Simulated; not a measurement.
# Bands by layer and vacuum level of the (100) face of LiPb (slab Li4Pb3), part 3 of 3

How far below the vacuum do the levels of the (100) face of LiPb (slab Li4Pb3) lie, and where along the normal do they sit?

DFT, PBEsol, plane-wave PAW, default files, scalar-relativistic (the session's first sound run).

So far, work function, upper face (eV): step 2 (relaxing the atoms) 2.9; step 3 (layer-resolved bands, DOS and potential) 2.84.

### 4. With spin–orbit coupling

This step: DFT, PBEsol, plane-wave PAW, default files, with spin-orbit coupling.

Spin–orbit coupling splits and shifts levels of heavy atoms, so the bands are solved again with spinors.

The input, input.yaml:

```yaml
crystal:
  lattice:
    - [3.5418427564, 0.0, 0.0]
    - [0.0, 3.5418427564, 0.0]
    - [0.0, 0.0, 23.6255282692]
  atoms:
    - { symbol: Li, position: [0.5, 0.5, 0.7112979864] }
    - { symbol: Pb, position: [1.0, 1.0, 0.6475630326] }
    - { symbol: Li, position: [0.5, 0.5, 0.574957959] }
    - { symbol: Pb, position: [1.0, 1.0, 0.5] }
    - { symbol: Li, position: [0.5, 0.5, 0.425042041] }
    - { symbol: Pb, position: [1.0, 1.0, 0.3524369674] }
    - { symbol: Li, position: [0.5, 0.5, 0.2887020136] }
kpoints:
  mp_grid: { grid: [10, 10, 1] }
  band_path:
    path: [[0.5, 0.5, 0.0], [0.0, 0.0, 0.0], [0.5, 0.0, 0.0], [0.5, 0.5, 0.0]]
    npoints: 20
scf:
  occupations: { method: fermi_dirac, width: 0.05 }
  n_extra_bands: 16
hamiltonian:
  xc: pbesol
  pseudopotentials: { kind: paw_fr }
output:
  forces: true
  write_potential: true
  volumetric_format: []
  fatbands: true
magnetization:
  noncollinear: true
  spin_orbit: true
```

Launch:

```sh
> dft run input.yaml --threads 2 --pin off --max-ram 4096MiB --backend cpu --events-out ev --progress --plain --runs-dir out
```

Numbers of over 12 decimals in the logs are rounded to 6 here.

What it wrote:

```text
[...]
non-collinear run that drives no moment, with spin-orbit: no starting moment large enough to seed its density (crystal.atoms[].spin), no starting occupations that ask for one, no magnetisation constraint and no magnetic field, so the semilocal B_xc is pinned to zero
Crystal: 7 atoms, lattice volume = 296.374 Å³
Basis set: ecut = 420 eV, 5795 PW (Γ), exchange–correlation on 48×48×320 points (8 copies of the dense FFT grid, shifted against one another)
Bands: 70, of which v1, the nominal top of the filled ones, is band 54 counted from 1 (53 counted from 0)
Symmetry: 16 space group operations + 16 with time reversal
[...]
k-points: 21 of 100
Projection manifold: j_resolved (fully-relativistic pseudo-atomic orbitals)
[...]
SCF iter   1: F=—  HF=-36192.694600 eV  |F-HF|=—  |Δ(HF+E_count)|=         —  Δρ=1.17e-2  dr2=3.88e0  dr2_m=0.00e0 (ungated)  ethr=3.10e-3  |M|=0.00e0 ∫|m|=0.00e0 μB  |m|>n=0.0e0 m-floor=0.0e0 τ_xc=0.0e0  β_m=1.00  ⟨swp⟩=10.6  Hψ=4596  notcnv=0  defer=30
[...]
spin=Noncollinear: LDOS preconditioning applied to the charge; magnetization (m_x, m_y, m_z) channels mix plain (no charge-response kernel on spin).
SCF iter   2: F=—  HF=-36191.743479 eV  |F-HF|=—  |Δ(HF+E_count)|=   9.51e-1  Δρ=8.06e-3  dr2=2.70e-1  dr2_m=0.00e0 (ungated)  ethr=3.10e-3  |M|=0.00e0 ∫|m|=0.00e0 μB  |m|>n=0.0e0 m-floor=0.0e0 τ_xc=0.0e0  β_m=0.91  ⟨swp⟩=4.5  Hψ=1732  notcnv=0  defer=162
[...]
SCF iter   8: F=-36191.702971 eV  HF=-36191.702971 eV  |F-HF|=5.03e-8  |Δ(HF+E_count)|=   1.20e-7  Δρ=2.74e-6  dr2=7.52e-8  dr2_m=0.00e0 (ungated)  ethr=1.85e-10  |M|=0.00e0 ∫|m|=0.00e0 μB  |m|>n=0.0e0 m-floor=0.0e0 τ_xc=0.0e0  ⟨swp⟩=22.7  Hψ=7188  notcnv=0
SCF 1 converged in 8 iterations: F = -36191.702971 eV  dr2 = 7.52e-8
[...]
SCF converged after 8 iterations
Magnetization: |M| = 0.0000 μB,  M = (+0.0000, +0.0000, +0.0000) μB
Absolute magnetization: 0.0000 μB (∫|m|)
  site 0: m = (+0.0000, +0.0000, +0.0000) μB, |m| = 0.0000 μB  (R = 1.21 Å)
  site 1: m = (+0.0000, +0.0000, +0.0000) μB, |m| = 0.0000 μB  (R = 1.21 Å)
  site 2: m = (+0.0000, +0.0000, +0.0000) μB, |m| = 0.0000 μB  (R = 1.25 Å)
  site 3: m = (+0.0000, +0.0000, +0.0000) μB, |m| = 0.0000 μB  (R = 1.27 Å)
  site 4: m = (+0.0000, +0.0000, +0.0000) μB, |m| = 0.0000 μB  (R = 1.25 Å)
  site 5: m = (+0.0000, +0.0000, +0.0000) μB, |m| = 0.0000 μB  (R = 1.21 Å)
  site 6: m = (+0.0000, +0.0000, +0.0000) μB, |m| = 0.0000 μB  (R = 1.21 Å)
Free energy (F): -36191.702971 eV
[...]
Internal energy: -36191.687016 eV  (E = F + TS)
E sigma→0 (E₀):  -36191.694994 eV
Entropy (-TS):   -0.015955 eV (-2.279 meV/atom)
Fermi energy:    2.439732 eV
[...]
--- Forces (eV/Å), atoms counted from 1 ---
  atom   1  Li     0.00000000     0.00000000    -0.04982397
  atom   2  Pb     0.00000000     0.00000000     0.05405923
  atom   3  Li     0.00000000     0.00000000     0.01565599
  atom   4  Pb     0.00000000     0.00000000     0.00000000
  atom   5  Li     0.00000000     0.00000000    -0.01565599
  atom   6  Pb     0.00000000     0.00000000    -0.05405923
  atom   7  Li     0.00000000     0.00000000     0.04982397
  max |Σ_I F_I| component: 6.94e-18 eV/Å
--- Band table (eV; the first three rows and the last of 21) ---
  k-point 0: bands = [... 50 lower, 3.2583, 3.2583, 3.6643, 3.6643, 4.7123, 4.7123, 4.7493, 4.7493, ... 12 higher]
  k-point 1: bands = [... 50 lower, 3.3080, 3.3080, 3.3172, 3.3172, 4.1032, 4.1032, 4.4547, 4.4547, ... 12 higher]
  k-point 2: bands = [... 50 lower, 2.2610, 2.2610, 2.4724, 2.4724, 2.9839, 2.9839, 3.7830, 3.7830, ... 12 higher]
  k-point 20: bands = [... 50 lower, 0.4292, 0.4292, 0.7169, 0.7169, 1.6802, 1.6802, 2.6812, 2.6812, ... 12 higher]
```

Wall time 4.9 min (2 threads of Arm Neoverse V1, shared host); peak memory 1.6 GiB; 9.8 min of CPU time.

Numbers from this step:

| Property | Result |
| --- | --- |
| free energy | -36191.7030 eV |
| energy at zero smearing | -36191.6950 eV |
| smearing term TS | 0.01596 eV |
| Fermi energy | 2.440 eV |
| work function, upper face | 2.725 eV |
| work function, lower face | 2.725 eV |

The electronic bands at the labelled points (eV, zero at the Fermi level; # counts the bands kept):

```
  point     #7     #8     #9    #10    #11    #12   #13   #14
      M  -2.01  -2.01  -1.72  -1.72  -0.76  -0.76  0.24  0.24
halfway  -0.41  -0.41  -0.37  -0.37   0.00   0.00  0.06  0.06
      Γ   0.82   0.82   1.23   1.23   2.27   2.27  2.31  2.31
halfway  -0.88  -0.88  -0.36  -0.36   0.19   0.19  1.54  1.54
      X  -2.13  -2.13  -0.68  -0.68   1.49   1.49  2.06  2.06
halfway  -1.34  -1.34  -0.06  -0.06   0.07   0.07  0.77  0.77
      M  -2.01  -2.01  -1.72  -1.72  -0.76  -0.76  0.24  0.24
```

The two runs compared:

```
                      quantity  this run  base run  difference
work function, upper face (eV)    2.7252     2.838      -0.113
work function, lower face (eV)    2.7252     2.838      -0.113
```

The two runs differ clearly in the work function, upper face: 2.73 eV against 2.84 eV.

### 5. With LDA

This step: DFT, LDA, plane-wave PAW, default files, scalar-relativistic.

The run is repeated with LDA on the same cell, to see how much the levels hang on the functional.

The input, input.yaml:

```yaml
crystal:
  lattice:
    - [3.5418427564, 0.0, 0.0]
    - [0.0, 3.5418427564, 0.0]
    - [0.0, 0.0, 23.6255282692]
  atoms:
    - { symbol: Li, position: [0.5, 0.5, 0.7112979864] }
    - { symbol: Pb, position: [1.0, 1.0, 0.6475630326] }
    - { symbol: Li, position: [0.5, 0.5, 0.574957959] }
    - { symbol: Pb, position: [1.0, 1.0, 0.5] }
    - { symbol: Li, position: [0.5, 0.5, 0.425042041] }
    - { symbol: Pb, position: [1.0, 1.0, 0.3524369674] }
    - { symbol: Li, position: [0.5, 0.5, 0.2887020136] }
kpoints:
  mp_grid: { grid: [10, 10, 1] }
scf:
  occupations: { method: fermi_dirac, width: 0.05 }
  n_extra_bands: 8
hamiltonian:
  xc: lda
  pseudopotentials: { kind: paw }
output:
  forces: true
  write_potential: true
  volumetric_format: []
  eigenstates:
    kpoints:
      - [0.5, 0.5, 0.0]
      - [0.475, 0.475, 0.0]
      - [0.45, 0.45, 0.0]
      - [0.425, 0.425, 0.0]
      - [0.4, 0.4, 0.0]
      - [0.375, 0.375, 0.0]
      # [... 40 more points ...]
      - [0.5, 0.42857143, 0.0]
      - [0.5, 0.46428571, 0.0]
    e_range: [-8.0, 4.0]
    unfold:
      supercell_matrix: [[1, 0, 0], [0, 1, 0], [0, 0, 1]]
      layers:
        axis: 3
        edges: [0.105818, 0.387563, 0.443782, 0.556218, 0.612437, 0.894182]
```

What it wrote:

```text
[...]
Crystal: 7 atoms, lattice volume = 296.374 Å³
Basis set: ecut = 420 eV, 5795 PW (Γ)
Bands: 35, of which v1, the nominal top of the filled ones, is band 27 counted from 1 (26 counted from 0)
Symmetry: 16 space group operations
[...]
k-points: 21 of 100
[...]
SCF iter   1: F=—  HF=-35615.201881 eV  |F-HF|=—  |Δ(HF+E_count)|=         —  Δρ=4.08e-3  dr2=2.16e-1  ethr=1.77e-3  ⟨swp⟩=10.1  Hψ=3936  notcnv=0  defer=6
[...]
SCF iter   7: F=-35615.159268 eV  HF=-35615.159268 eV  |F-HF|=2.63e-9  |Δ(HF+E_count)|=   3.05e-8  Δρ=2.27e-6  dr2=2.34e-8  ethr=1.85e-10  ⟨swp⟩=15.2  Hψ=5719  notcnv=0
SCF 1 converged in 7 iterations: F = -35615.159268 eV  dr2 = 2.34e-8
[...]
SCF converged after 7 iterations
Free energy (F): -35615.159268 eV
[...]
Internal energy: -35615.137852 eV  (E = F + TS)
E sigma→0 (E₀):  -35615.148560 eV
Entropy (-TS):   -0.021416 eV (-3.059 meV/atom)
Fermi energy:    2.249038 eV
[...]
--- Forces (eV/Å), atoms counted from 1 ---
  atom   1  Li     0.00000000     0.00000000    -0.10474958
  atom   2  Pb     0.00000000     0.00000000    -0.04826249
  atom   3  Li     0.00000000     0.00000000    -0.00905648
  atom   4  Pb     0.00000000     0.00000000     0.00000000
  atom   5  Li     0.00000000     0.00000000     0.00905648
  atom   6  Pb     0.00000000     0.00000000     0.04826249
  atom   7  Li     0.00000000     0.00000000     0.10474958
  max |Σ_I F_I| component: 1.26e-28 eV/Å
--- Band table (eV; the first three rows and the last of 21) ---
  k-point 0: bands = [... 23 lower, 0.1844, 1.8188, 3.2189, 4.1064, 4.5970, 4.5970, 5.1067, 5.1315, ... 4 higher]
  k-point 1: bands = [... 23 lower, 0.2799, 1.9254, 3.3269, 3.5400, 3.9884, 4.2541, 4.7354, 4.8104, ... 4 higher]
  k-point 2: bands = [... 23 lower, 0.5521, 1.7694, 2.1149, 2.3288, 2.8747, 3.6524, 4.5609, 5.1395, ... 4 higher]
  k-point 20: bands = [... 23 lower, -0.3637, 0.1588, 0.1588, 1.0836, 1.0836, 2.2987, 4.1035, 4.5932, ... 4 higher]
```

Run time: 17 s. Hardware: 2 threads; peak memory 0.56 GiB; 33 s of CPU time.

Numbers from this step:

| Property | Result |
| --- | --- |
| free energy | -35615.1593 eV |
| energy at zero smearing | -35615.1486 eV |
| smearing term TS | 0.02142 eV |
| Fermi energy | 2.249 eV |
| work function, upper face | 2.934 eV |
| work function, lower face | 2.934 eV |

A(k,E), total over k along the path and E. Zero: Fermi level.

Values in eV⁻¹, 12 rows by 16 columns, each cell a mean:
```
4.56 2.03 0.73 1.03 1.58 3.12 4.24 3.19 1.67 1.36 1.94 1.90 2.79 3.23 2.73 4.53
1.17 0.46 0.85 0.71 2.94 3.71 1.47 2.24 1.37 0.82 0.88 1.31 1.51 1.12 0.62 1.17
0.22 0.80 0.47 2.53 3.56 1.08 1.00 1.28 1.51 0.95 0.45 0.12 0.15 1.27 0.84 0.22
1.09 0.85 2.73 3.51 1.62 1.05 1.00 1.04 1.99 0.44 0.28 0.67 0.97 1.66 1.71 1.12
2.10 2.97 3.68 2.17 0.66 0.18 0.19 0.18 0.95 1.92 0.89 0.48 0.23 0.81 2.13 2.08
2.45 3.32 1.85 0.78 0.60 1.01 1.01 1.02 0.92 1.69 1.25 1.02 1.11 1.21 1.93 2.55
1.88 0.53 0.12 0.45 0.99 0.73 0.39 0.55 0.95 1.52 2.05 1.33 1.66 1.80 1.62 1.76
0.11 0.07 0.05 0.04 0.09 0.40 0.77 0.59 0.16 0.09 1.02 1.89 1.47 0.66 0.13 0.11
0.06 0.05 0.03 0.02 0.02 0.03 0.04 0.03 0.03 0.03 0.07 0.11 0.08 0.06 0.05 0.06
0.22 0.07 0.03 0.02 0.01 0.02 0.02 0.02 0.01 0.02 0.03 0.04 0.04 0.04 0.08 0.23
1.69 0.97 0.09 0.01 0.01 0.01 0.01 0.01 0.01 0.01 0.03 0.04 0.05 0.23 1.05 1.69
1.29 1.62 1.14 0.09 0.01 0.01 0.01 0.01 0.01 0.01 0.32 0.80 0.94 1.36 1.63 1.29
```
Columns: k along the path (Å⁻¹) from 0 to 3.03; rows upwards: E (eV) from -7.7 to 2.86.

Peaks of A(k,E) at the labelled points: for each region the eleven nearest the zero at most, each over 6 % of that point's highest, and the highest may be left out; weight and spread sum the levels within three half widths or 0.3 eV, so near peaks share levels. Peaks of the spectral function, the first 40 of 73 rows:

```
point  weight on  E (eV)  A (1/eV)  weight near the peak  rms spread of levels (eV)
    M      total   -7.22      3.31                     1                          0
    M      total    -6.7     3.386                     1                          0
    M      total   -6.08     3.303                     1                          0
    M      total   -2.62       6.6                     2                          0
    M      total    -2.1     6.632                     2                          0
    M      total   -1.16      6.49                     2                          0
    M      total    0.04     3.258                     1                          0
    M      total    1.86     3.597                     1                          0
    M      total    2.38     7.819                     3                      0.069
    M      total    2.72      7.35                     3                      0.107
    M        top   -7.22     0.615                 0.177                          0
    M        top    -6.7     1.371                 0.417                          0
    M        top   -6.08     0.869                  0.26                          0
    M        top   -2.62     1.417                 0.416                          0
    M        top    -2.1     2.642                 0.815                          0
    M        top   -1.16      1.55                 0.474                          0
    M        top    0.04     0.581                 0.175                          0
    M        top    1.86     1.163                 0.329                          0
    M        top    2.38     2.437                 0.832                      0.054
    M        top    2.72     1.792                 0.623                      0.093
    M     middle   -7.22      1.56                 0.489                          0
    M     middle   -6.08     1.375                 0.427                          0
    M     middle   -2.62     2.308                 0.722                          0
    M     middle    -2.1     0.219                  0.03                          0
    M     middle   -1.16       3.1                  0.97                          0
    M     middle    0.04     0.905                 0.277                          0
    M     middle    1.86     0.237                 0.043                          0
    M     middle     2.5     2.447                 1.199                      0.134
    M     middle    2.72     1.359                 0.946                      0.105
    Γ      total    -3.4     3.209                     1                          0
    Γ      total   -2.06     3.221                     1                          0
    Γ      total   -0.44     3.213                     1                          0
    Γ      total    0.98     3.285                     1                          0
    Γ      total    1.86     3.602                     1                          0
    Γ      total    2.34     6.845                     2                          0
    Γ      total    2.88     9.753                     3                      0.012
    Γ        top    -3.4     0.627                 0.194                          0
    Γ        top   -2.06     1.177                 0.367                          0
    Γ        top   -0.44     1.102                 0.343                          0
    Γ        top    0.98     1.351                 0.416                          0
```

The planar mean, electrostatic potential oscillates, so the rows of the table below give means over windows of 1.18 Å about each position, cut where the curve ends. Its maxima inside the range that stand out by 2 % of the span (Å: eV): 9.5: -0.693, 10.6: -0.565, 13.0: -0.565, 14.2: -0.693. Its minima: 8.3: -9.20, 10.0: -1.89, 11.8: -9.11, 13.6: -1.89, 15.4: -9.20.

From the Fermi level. The planar mean, electrostatic potential by z; means over each step:

| z (Å) | planar mean, electrostatic potential (eV) |
| --- | --- |
| 0.59 | 2.93 |
| 1.77 | 2.93 |
| 2.95 | 2.93 |
| 4.13 | 2.86 |
| 5.31 | 2.35 |
| 6.49 | -0.750 |
| 7.67 | -5.71 |
| 8.85 | -6.01 |
| 10.03 | -1.29 |
| 11.21 | -5.43 |
| 12.39 | -5.62 |
| 13.57 | -1.29 |
| 14.75 | -5.83 |
| 15.93 | -5.86 |
| 17.11 | -0.829 |
| 18.29 | 2.32 |
| 19.47 | 2.86 |
| 20.65 | 2.93 |
| 21.83 | 2.93 |
| 23.01 | 2.93 |

The two runs compared:

```
                      quantity  this run  base run  difference
work function, upper face (eV)     2.934     2.838      0.0960
work function, lower face (eV)     2.934     2.838      0.0960
```

The two runs differ clearly in the work function, upper face: 2.93 eV against 2.84 eV.

### 6. What came out

* work function: 2.84 eV
* states held at the top: 0.99 eV at Γ (41 % on each face); -2.09 eV at Γ (37 % on each face); -2.10 eV at M (41 % on each face); 2.29 eV at X (47 % on each face)

In words: The Fermi level of the (100) face of LiPb (slab Li4Pb3) lies 2.84 eV below the vacuum. 5 levels of weight over 0.3 between −3.0 and 2.7 eV at the labelled points keep to the outer layers (over 36 % in the top region, under 6 % in the middle), as surface states do (in so thin a slab a quantum-well level with a node in the middle can look the same); of these the nearest to the zero is at 0.99 eV (Γ), an empty state that only inverse or two-photon photoemission would see. At 21.2 eV the valence spectrum has its highest listed peaks within 10.8 eV at 0.4 eV (Pb 6p), 0.8 eV (Pb 6p), 2.1 eV (Pb 6p) and 8.6 eV (Pb 6s). At 1486.7 eV the valence spectrum has its highest listed peaks within 13 eV at 0.4 eV (Pb 6p), 0.8 eV (Pb 6p), 2.1 eV (Pb 6p) and 8.6 eV (Pb 6s), and the deeper Pb 5d line at 16.6 eV is higher still (without the spin–orbit splitting that a measurement shows). The shell named is the one with most of the intensity, cross sections included, not always the one with most states there. With spin-orbit coupling on, the work function moves from 2.84 to 2.73 eV. With LDA, the work function moves from 2.84 to 2.93 eV. Semilocal functionals put filled localised shells such as Pb 5d too near the top of the filled states. Small or evenly spaced maxima in the DOS and spectra can be ripples of the k-mesh or the slab's few quantum-well levels. The slab's own atoms span 10.0 Å, so bulk bands appear as a few quantum-well levels, and states of the two faces can mix.

[Logs are printed without paths, hosts, clocks, repeated set-up lines and the standing remarks that a program may print on its own settings, such as how far it seeks lower states.]

[Hosts, paths, dates, database ids (printed as entryN), source tags and the programs' standing remarks are cut or masked in the printed files.]

[Maps of the electrostatic potential energy from the program leave out the sawtooth potential of an applied field or a dipole correction, so their vacuum need not be flat; work functions include it.]
